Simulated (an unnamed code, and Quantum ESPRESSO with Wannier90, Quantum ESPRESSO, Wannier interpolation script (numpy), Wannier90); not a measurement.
# MgRh: Hall conductivities by two programs

Aim: run one cell of MgRh through two programs and see how far the Hall conductivities agree.

Main program and level: unnamed code, and Quantum ESPRESSO with Wannier90; PBE, plane waves, spinors with spin–orbit coupling; Wannier interpolation.

## 1. The starting structure

The structure is cubic, space group Pm-3m (No. 221). The conventional cell has a = 3.099 Å, b = 3.099 Å, c = 3.099 Å, α = 90.00°, β = 90.00°, γ = 90.00°. Mg has 8 Rh at 2.68 Å nearest. Nearest to Rh lie 8 Mg at 2.68 Å. Farther neighbours are not listed.

The cell is taken from the Crystallography Open Database. 

## 2. The state with spin–orbit coupling, the unnamed code

Without spin–orbit coupling the spin Hall conductivity of a non-magnetic crystal vanishes, so the run uses two-component states. It also sets the energy scale for the windows of the Wannier step. A path through the zone is solved too, as a test for the model.

input.yaml reads:

```yaml
crystal:
  lattice:
    - [3.0992, 0.0, 0.0]
    - [0.0, 3.0992, 0.0]
    - [0.0, 0.0, 3.0992]
  atoms:
    - { symbol: Mg, position: [0.0, 0.0, 0.0] }
    - { symbol: Rh, position: [0.5, 0.5, 0.5] }
kpoints:
  mp_grid: { grid: [7, 7, 7] }
  band_path:
    path:
      - [0.0, 0.0, 0.0]
      - [0.0, 0.5, 0.0]
      - [0.5, 0.5, 0.0]
      - [0.0, 0.0, 0.0]
      - [0.5, 0.5, 0.5]
      - [0.0, 0.5, 0.0]
    npoints: 15
scf:
  occupations: { method: fermi_dirac, width: 0.05 }
  n_extra_bands: 17
  max_iter: 120
hamiltonian:
  xc: pbe
magnetization:
  noncollinear: true
  spin_orbit: true
output:
  write_bands: true
  eigenvalues: true
checkpoint:
  write: ck
```

Command:

```console
dft run input.yaml --threads 2 --pin off --max-ram 6144MiB --backend cpu --events-out ev --progress --plain --runs-dir out
```

Numbers of over 12 decimals in the logs are rounded to 6 here.

What it wrote:

```text
scf.n_extra_bands = 17 over 27 filled bands (N_el = 27.0): the run solves 44 bands
Engine: dft, aarch64-unknown-linux-gnu
Pseudopotentials: kind: paw_fr
Pseudopotential: Mg, paw_fr, valence charge 10, recommended cutoff 420 eV (normal), Mg.paw#standard-fr
Pseudopotential: Rh, paw_fr, valence charge 17, recommended cutoff 420 eV (normal), Rh.paw#standard-fr
Functional definition: PBE
[...]
k-point 0: bands = [... 23 lower, 13.6164, 13.6164, 13.6164, 13.8642, 13.8642, 22.0247, 22.0247, 22.3634, ... 13 higher]
  k-point 1: bands = [... 23 lower, 13.3945, 13.4973, 13.4973, 13.7824, 13.7824, 20.2389, 20.2389, 22.6526, ... 13 higher]
  k-point 2: bands = [... 23 lower, 12.9497, 13.0847, 13.0847, 13.8019, 13.8019, 17.5776, 17.5776, 23.9048, ... 13 higher]
  k-point 19: bands = [... 23 lower, 14.2672, 14.3088, 14.3088, 17.0279, 17.0279, 18.6735, 18.6735, 18.9095, ... 13 higher]
[key lines of the parts left out:]
SCF converged after 8 iterations
Magnetization: |M| = 0.0000 μB,  M = (+0.0000, +0.0000, +0.0000) μB
Free energy (F): -8329.397033 eV
Fermi energy:    14.058400 eV
```

Run time: 14 s. Hardware: 2 threads of Arm Neoverse N1, shared host; peak memory 0.4 GiB.

Numbers from this step:

```yaml
fermi_energy: 14.06 eV
```

The run, held to time reversal, converged; its Fermi energy lies at 14.06 eV on this program's zero.

## 3. The Wannier set

Hall sums need up to millions of k-points, far too many to solve directly. Wannier functions carry the Hamiltonian from a coarse mesh to any point. States in the frozen window are kept exactly on the mesh, and the wide outer window gives the s and p orbitals states to project on.

Trial orbitals: Mg 3s, Mg 3p, Rh 5s, Rh 5p and Rh 4d (26 spinor functions). The windows are counted from the Fermi energy of the run before: outer to 41.1 eV above it, frozen to 3.0 eV.

input.yaml, the sections that differ from step 2:

```yaml
kpoints:
  mp_grid: { grid: [7, 7, 7] }
checkpoint:
  read: ck
output:
  wannier:
    kmesh: [5, 5, 5]
    projections:
      - { species: Mg, l: s, shell: 3 }
      - { species: Mg, l: p, shell: 3 }
      - { species: Rh, l: s, shell: 5 }
      - { species: Rh, l: p, shell: 5 }
      - { species: Rh, l: d, shell: 4 }
    seedname: w
    disentanglement: { window: [6.79, 55.17], frozen_window: [6.79, 17.06] }
# crystal, scf, hamiltonian, magnetization: as in step 2
```

What it wrote:

```text
Mg: the file doesn't list 3p, so it is added from the neutral free atom; the dataset's partial waves leave at most 1.8e-2 of an orbital's norm unspanned inside its sphere
Rh: the file doesn't list 5p, so it is added from the neutral free atom; the dataset's partial waves leave at most 1.1e-4 of an orbital's norm unspanned inside its sphere
[...]
Crystal: 2 atoms, lattice volume = 29.768 Å³
[...]
k-point 0: bands = [... 23 lower, 13.6165, 13.6165, 13.6165, 13.8643, 13.8643, 22.0247, 22.0247, 22.3634, ... 13 higher]
  k-point 1: bands = [... 23 lower, 13.3946, 13.4973, 13.4973, 13.7825, 13.7825, 20.2389, 20.2389, 22.6526, ... 13 higher]
  k-point 2: bands = [... 23 lower, 12.9498, 13.0848, 13.0848, 13.8019, 13.8019, 17.5776, 17.5776, 23.9048, ... 13 higher]
  k-point 19: bands = [... 23 lower, 14.2673, 14.3089, 14.3089, 17.0279, 17.0279, 18.6735, 18.6735, 18.9096, ... 13 higher]
[key lines of the parts left out:]
SCF converged after 3 iterations
Magnetization: |M| = 0.0000 μB,  M = (+0.0000, +0.0000, +0.0000) μB
Free energy (F): -8329.397034 eV
Fermi energy:    14.058448 eV
```

Elapsed: 31 s, on 2 threads; peak memory 0.71 GiB; 56 s of CPU time.

The run warns that some states missed the solver's threshold; the test on the path below shows whether that reached the model.

The run wrote the overlaps, projections and energies for the next step.

## 4. Interpolation on dense meshes

Now the model is summed over the zone. Several meshes show the convergence; the finer ones use the symmetry of the state to skip equivalent points.

A script picks the subspace from the projections, lowers the spread by a short descent, and takes spin and orbital operators from the orthonormalised projections. Pairs of states closer than 0.02 eV are damped in the spin and orbital sums (the key broadening serves the optics alone). Meshes are rounded to multiples of the Wannier mesh, and the results are averaged over the point group, which imposes its zeros and equalities. The tops of the windows are set anew from the energies on the Wannier mesh. The key l_leaves_out drops the listed p shells from the orbital operator. 

berry.in reads:

```
seed = w
model = projections
fermi_energy = 14.05840
temperature = 100
threads = 2
electrons = 11
meshes = 30 30 30  70 70 70  100 100 100
reduce_mesh = true
outer_window = 6.79 54.61
frozen_window = 6.79 17.06
subspace_iterations = 15
spread_steps = 150
start = atomic
l_leaves_out = 2 4  # p shells of the metals
broadening = 0.1
bands_file = bands.tsv
path = 0 0 0  0 0.5 0  0.5 0.5 0  0 0 0  0.5 0.5 0.5  0 0.5 0
check_window = 1.5
```

Command:

```console
python berry.py berry.in
```

What it wrote:

```text
Wannier interpolation of Berry-phase quantities

 bands 78, functions 26, k-points 125 (5 5 5), neighbours 6
 states in the outer window: 54 to 60; frozen: 12 to 14
 subspace: Omega_I = 21.9383 A^2 after 15 iterations; least singular value of the projections 4.71e-02; spread descent 47 steps; share on the trial orbitals 0.9850
 total spread 35.9767 A^2
   n      centre (A)                     spread (A^2)
   1    0.0000    0.0000    0.0000     1.5108
   2    0.0000    0.0000    0.0000     1.5108
   3    0.0000    0.0000    0.0000     1.6541
   4    0.0000    0.0000    0.0000     1.6541
   5    0.0000    0.0000    0.0000     1.6542
   6    0.0000    0.0000    0.0000     1.6542
[...]
sums are averaged over 96 operations of the point group (48 with time reversal)
 Fermi level of the model for 11 electrons at 100 K: 13.8953 eV (-163 meV from the typed one)

 bands on the path within 1.5 eV of the Fermi level: miss against the run's own, r.m.s. 16.0 meV, largest 88 meV (926 levels)
 model ready after 22 s

 anomalous Hall conductivity at the Fermi level (S/cm)
   mesh            T = 0: yz          zx          xy    |  T: yz          zx          xy       seconds   points summed
   30   30   30          0.0         0.0         0.0  |         0.0         0.0         0.0      30.0     27000
   70   70   70          0.0         0.0         0.0  |         0.0         0.0         0.0      16.9     15000
  100  100  100          0.0         0.0         0.0  |         0.0         0.0         0.0      39.8     35750
 mesh 30 30 30: spin Hall z:xy x:yz y:zx     126.5     126.5     126.5; orbital     156.7     156.7     156.7; Nernst   0.000   0.000   0.000
 mesh 70 70 70: spin Hall z:xy x:yz y:zx     128.4     128.4     128.4; orbital     157.1     157.1     157.1; Nernst   0.000   0.000   0.000
 mesh 100 100 100: spin Hall z:xy x:yz y:zx     127.8     127.8     127.8; orbital     156.0     156.0     156.0; Nernst   0.000   0.000   0.000
 largest part removed by the averaging on the shifted mesh 30 30 30 (noise of model and mesh): ahc 0, shc 1, ohc 7

 at the Fermi level, T = 100 K: states below 10.999, density of states 0.962 /eV a cell
[...]
plasma energies xx yy zz (eV):    6.977    6.977    6.977
[...]
spin Hall conductivity ((hbar/e) S/cm); rows current, columns field
   x         0.0        0.0        0.0
             0.0        0.0      127.8
             0.0     -127.8        0.0
   y         0.0        0.0     -127.8
             0.0        0.0        0.0
           127.8        0.0        0.0
   z         0.0      127.8        0.0
          -127.8        0.0        0.0
             0.0        0.0        0.0
 orbital (atom-centred) Hall conductivity ((hbar/e) S/cm); rows current, columns field
   x         0.0        0.0        0.0
             0.0        0.0      156.0
             0.0     -156.0        0.0
   y         0.0        0.0     -156.0
             0.0        0.0        0.0
           156.0        0.0        0.0
   z         0.0      156.0        0.0
          -156.0        0.0        0.0
             0.0        0.0        0.0
[...]
done after 109 s
```

The job ended after 1.8 min (2 threads; peak memory 0.4 GiB; 3.4 min of CPU time).

Counting electrons on the dense mesh moves the Fermi energy by -163 meV from the typed one; the mesh and smearing of the self-consistent run and the miss of the model all enter. All sums of the script use the moved value.

The model follows the run's bands within 1.5 eV of the Fermi energy to 16 meV r.m.s. and 88 meV at worst, inside the 50 and 400 meV that were set as limits.

On the meshes from coarse to fine the spin Hall component z:xy at 100 K reads 126, 128 and 128 (hbar/e) S/cm. The last step changes it by under 1 %, so at the Fermi energy the sum has settled for this model.

T = 100 K, mesh [100, 100, 100]. The spin Hall conductivity, z:xy = x:yz = y:zx by shift of the Fermi energy, zero at the neutral filling:

```tsv
shift of the Fermi energy (eV)	spin Hall conductivity, z:xy = x:yz = y:zx ((hbar/e) S/cm)
-1.50	-368
-1.40	-318
-1.30	-274
-1.20	139
-1.10	632
-1.00	960
-0.90	1050
-0.80	690
-0.65	296
-0.55	310
-0.45	392
-0.35	296
-0.25	215
-0.15	167
-0.05	137
0.00	128
0.05	122
0.15	110
0.25	101
0.35	95.3
0.45	92.8
0.55	95.1
0.65	116
0.80	78.3
0.90	12.5
1.00	-8.8
1.10	-9.7
1.20	-8.5
1.30	-8.8
1.40	-9.5
1.50	-10.2
```

## 5. Self-consistent run, Quantum ESPRESSO

The second program starts from the same cell.

scf.in reads:

```
&control
  calculation = 'scf', prefix = 'w', outdir = './tmp', pseudo_dir = './pseudo'
/
&system
  ibrav = 0, nat = 2, ntyp = 2
  ecutwfc = 75
  occupations = 'smearing', smearing = 'fd', degauss = 0.003675
  nbnd = 45
  noncolin = .true., lspinorb = .true.
/
&electrons
  conv_thr = 1e-09, mixing_beta = 0.4, mixing_mode = 'plain', electron_maxstep = 100
/
CELL_PARAMETERS angstrom
 3.09920000 0.00000000 0.00000000
 0.00000000 3.09920000 0.00000000
 0.00000000 0.00000000 3.09920000
ATOMIC_SPECIES
 Mg 1.0 Mg.upf
 Rh 1.0 Rh.upf
ATOMIC_POSITIONS crystal
 Mg 0.00000000 0.00000000 0.00000000
 Rh 0.50000000 0.50000000 0.50000000
K_POINTS automatic
 7 7 7 0 0 0
```

Command:

```console
OMP_NUM_THREADS=1 mpirun -n 2 pw.x -nk 2 -in scf.in > scf.out
```

What it wrote:

```text
[excerpt: banner, timings and solver notes left out]
Program PWSCF v.7.5 starts
     bravais-lattice index     =            0
     lattice parameter (alat)  =       5.8566  a.u.
     unit-cell volume          =     200.8840 (a.u.)^3
     number of atoms/cell      =            2
     number of atomic types    =            2
     number of electrons       =        27.00
     number of Kohn-Sham states=           45
[...]
Called by electrons:
     Called by c_bands:
     Called by *egterg:
     Called by h_psi:
     General routines
     Parallel routines
=------------------------------------------------------------------------------=
   JOB DONE.
=------------------------------------------------------------------------------=
=------------------------------------------------------------------------------=
   JOB DONE.
=------------------------------------------------------------------------------=
[key lines of the parts left out:]
!    total energy              =    -353.40987654 Ry
the Fermi energy is    14.1506 ev
convergence has been achieved in   8 iterations
```

Read from the output:

| Quantity | Value |
| --- | --- |
| Fermi energy | 14.15 eV |

The run, held to time reversal, converged; its Fermi energy lies at 14.15 eV on this program's zero.

## 6. Non-self-consistent run

This interface needs every point of a uniform mesh, without symmetry, and many empty states for the outer window.

nscf.in reads:

```
&control
  calculation = 'nscf', prefix = 'w', outdir = './tmp', pseudo_dir = './pseudo', verbosity = 'low'
/
&system
  ibrav = 0, nat = 2, ntyp = 2
  ecutwfc = 75
  occupations = 'smearing', smearing = 'fd', degauss = 0.003675
  nbnd = 70
  noncolin = .true., lspinorb = .true.
  nosym = .true., noinv = .true.
/
&electrons
  conv_thr = 1e-09, mixing_beta = 0.4, mixing_mode = 'plain', electron_maxstep = 100, diago_full_acc = .true.
/
CELL_PARAMETERS angstrom
 3.09920000 0.00000000 0.00000000
 0.00000000 3.09920000 0.00000000
 0.00000000 0.00000000 3.09920000
ATOMIC_SPECIES
 Mg 1.0 Mg.upf
 Rh 1.0 Rh.upf
ATOMIC_POSITIONS crystal
 Mg 0.00000000 0.00000000 0.00000000
 Rh 0.50000000 0.50000000 0.50000000
K_POINTS crystal
125
 0.0000000000 0.0000000000 0.0000000000 0.00800000
 0.0000000000 0.0000000000 0.2000000000 0.00800000
 0.0000000000 0.0000000000 0.4000000000 0.00800000
 ... (the rest of the uniform mesh)
```

Command:

```console
OMP_NUM_THREADS=1 mpirun -n 2 pw.x -nk 2 -in nscf.in > nscf.out
```

What it wrote:

```text
[excerpt: banner, timings and solver notes left out]
[banner, memory and clock lines left out]
     bravais-lattice index     =            0
     lattice parameter (alat)  =       5.8566  a.u.
     unit-cell volume          =     200.8840 (a.u.)^3
     number of atoms/cell      =            2
     number of atomic types    =            2
     number of electrons       =        27.00
     number of Kohn-Sham states=           70
     kinetic-energy cutoff     =      75.0000  Ry
     charge density cutoff     =     300.0000  Ry
[...]
Dense  grid:    17557 G-vectors     FFT dimensions: (  36,  36,  36)
     The potential is recalculated from file :
     ./tmp/w.save/charge-density
     Starting wfcs are   30 randomized atomic wfcs +   40 random wfcs
     Band Structure Calculation
     End of band structure calculation
     Number of k-points >= 100: set verbosity='high' to print the bands.
     the Fermi energy is    13.9628 ev
     (compare with:    14.1506 eV, computed in scf)
     XML data file, pseudopotentials, collected wavefunctions
```

## 7. The interface to Wannier90

Overlaps between neighbouring points give spreads and the position operator; the spin matrices serve the spin current.

pw2wan.in reads:

```
&inputpp
  outdir = './tmp', prefix = 'w', seedname = 'w'
  write_mmn = .true., write_amn = .true., write_spn = .true., spn_formatted = .true.
/
```

Command:

```console
OMP_NUM_THREADS=1 mpirun -n 2 pw2wannier90.x -in pw2wan.in > pw2wannier90.out
```

What it wrote:

```text
[excerpt: banner, timings and solver notes left out]
[banner, memory and clock lines left out]
     Reading nscf_save data
     ./tmp/w.save/
     IMPORTANT: XC functional enforced from input :
     Exchange-correlation= PBE
                           (   1   4   3   4   0   0   0)
     Any further DFT definition will be discarded
     Please, verify this is what you really want
     Reading collected, re-writing distributed wavefunctions
      Spin CASE ( non-collinear )
  Wannier mode is: standalone
  -----------------
  *** Reading nnkp
  -----------------
[...]
0.000000    0.000000    0.000000  1  1  1    1.000000
[... cut ...]
  *** Compute  A projections
  Number of local k points =      125
  AMN calculated
  ---------------
  *** Compute  M
  ---------------
  Number of local k points =      125
  MMN calculated
  ------------------
  *** Compute  Spin
  ------------------
  Number of local k points =      125
  SPIN calculated
  *** Orbital terms are not computed
  *** SHC terms are not computed
  ----------------
  *** Write bands
  ----------------
  *** Plot info is not printed
  *** Parity info is not printed
  ------------
  *** Stop pp
  ------------
     Internal routines:
     Internal routines:
```

## 8. Subspace and localisation

Wannier90 first disentangles the subspace, then fixes the gauge.

w.win reads:

```
num_wann = 26
num_bands = 54
exclude_bands = 1-16
dis_win_max = 49.46
dis_froz_max = 17.15
dis_num_iter = 200
dis_conv_tol = 1e-7
dis_mix_ratio = 0.8
num_iter = 200
conv_tol = 1e-6
conv_window = 4
num_print_cycles = 50
guiding_centres = true
spinors = true
spn_formatted = true
write_u_matrices = true
begin projections
f=0.000000,0.000000,0.000000:s;p
f=0.500000,0.500000,0.500000:s;p;d
end projections
begin unit_cell_cart
ang
 3.09920000 0.00000000 0.00000000
 0.00000000 3.09920000 0.00000000
 0.00000000 0.00000000 3.09920000
end unit_cell_cart
begin atoms_frac
Mg 0.00000000 0.00000000 0.00000000
Rh 0.50000000 0.50000000 0.50000000
end atoms_frac
mp_grid = 5 5 5
begin kpoints
 0.0000000000 0.0000000000 0.0000000000
 0.0000000000 0.0000000000 0.2000000000
 0.0000000000 0.0000000000 0.4000000000
 ... (the rest of the uniform mesh)
end kpoints
```

Command:

```console
OMP_NUM_THREADS=1 mpirun -n 2 wannier90.x w > wannier90.out
```

What it wrote:

```text
[excerpt: banners, tables of k-points and intermediate centres left out]
                                    SYSTEM
                                    ------
                              Lattice Vectors (Ang)
                    a_1     3.099200   0.000000   0.000000
                    a_2     0.000000   3.099200   0.000000
                    a_3     0.000000   0.000000   3.099200
                   Unit Cell Volume:      29.76794  (Ang^3)
                        Reciprocal-Space Vectors (Ang^-1)
                    b_1     2.027357   0.000000   0.000000
[...]
 All done: wannier90 exiting
```

Read from the output:

| Property | Result |
| --- | --- |
| gauge-invariant spread | 24.21 Å² |
| diagonal spread | 0.01265 Å² |
| off-diagonal spread | 6.703 Å² |
| total spread | 30.92 Å² |

Interpolated by postw90 (geninterp) along a path through the zone, the model misses the run's bands near the Fermi energy by 21 meV r.m.s. (106 meV at most).

(Part 1 of 2 ends here.)

[Logs and program files are shortened in this print: banners, set-up blocks, solver, clock and traceback lines can be left out without a mark of their own.]

[Logs are printed without paths, hosts, clocks, repeated set-up lines and the standing remarks that a program may print on its own settings, such as how far it seeks lower states.]

[Hosts, paths, dates, database ids (printed as entryN), source tags and the programs' standing remarks are cut or masked in the printed files.]

[Where a cell is said to come from a database of computed structures, the database is the Materials Project.]

[Lattice constants of own cells that a recipe calls measured were typed without a cited source.]
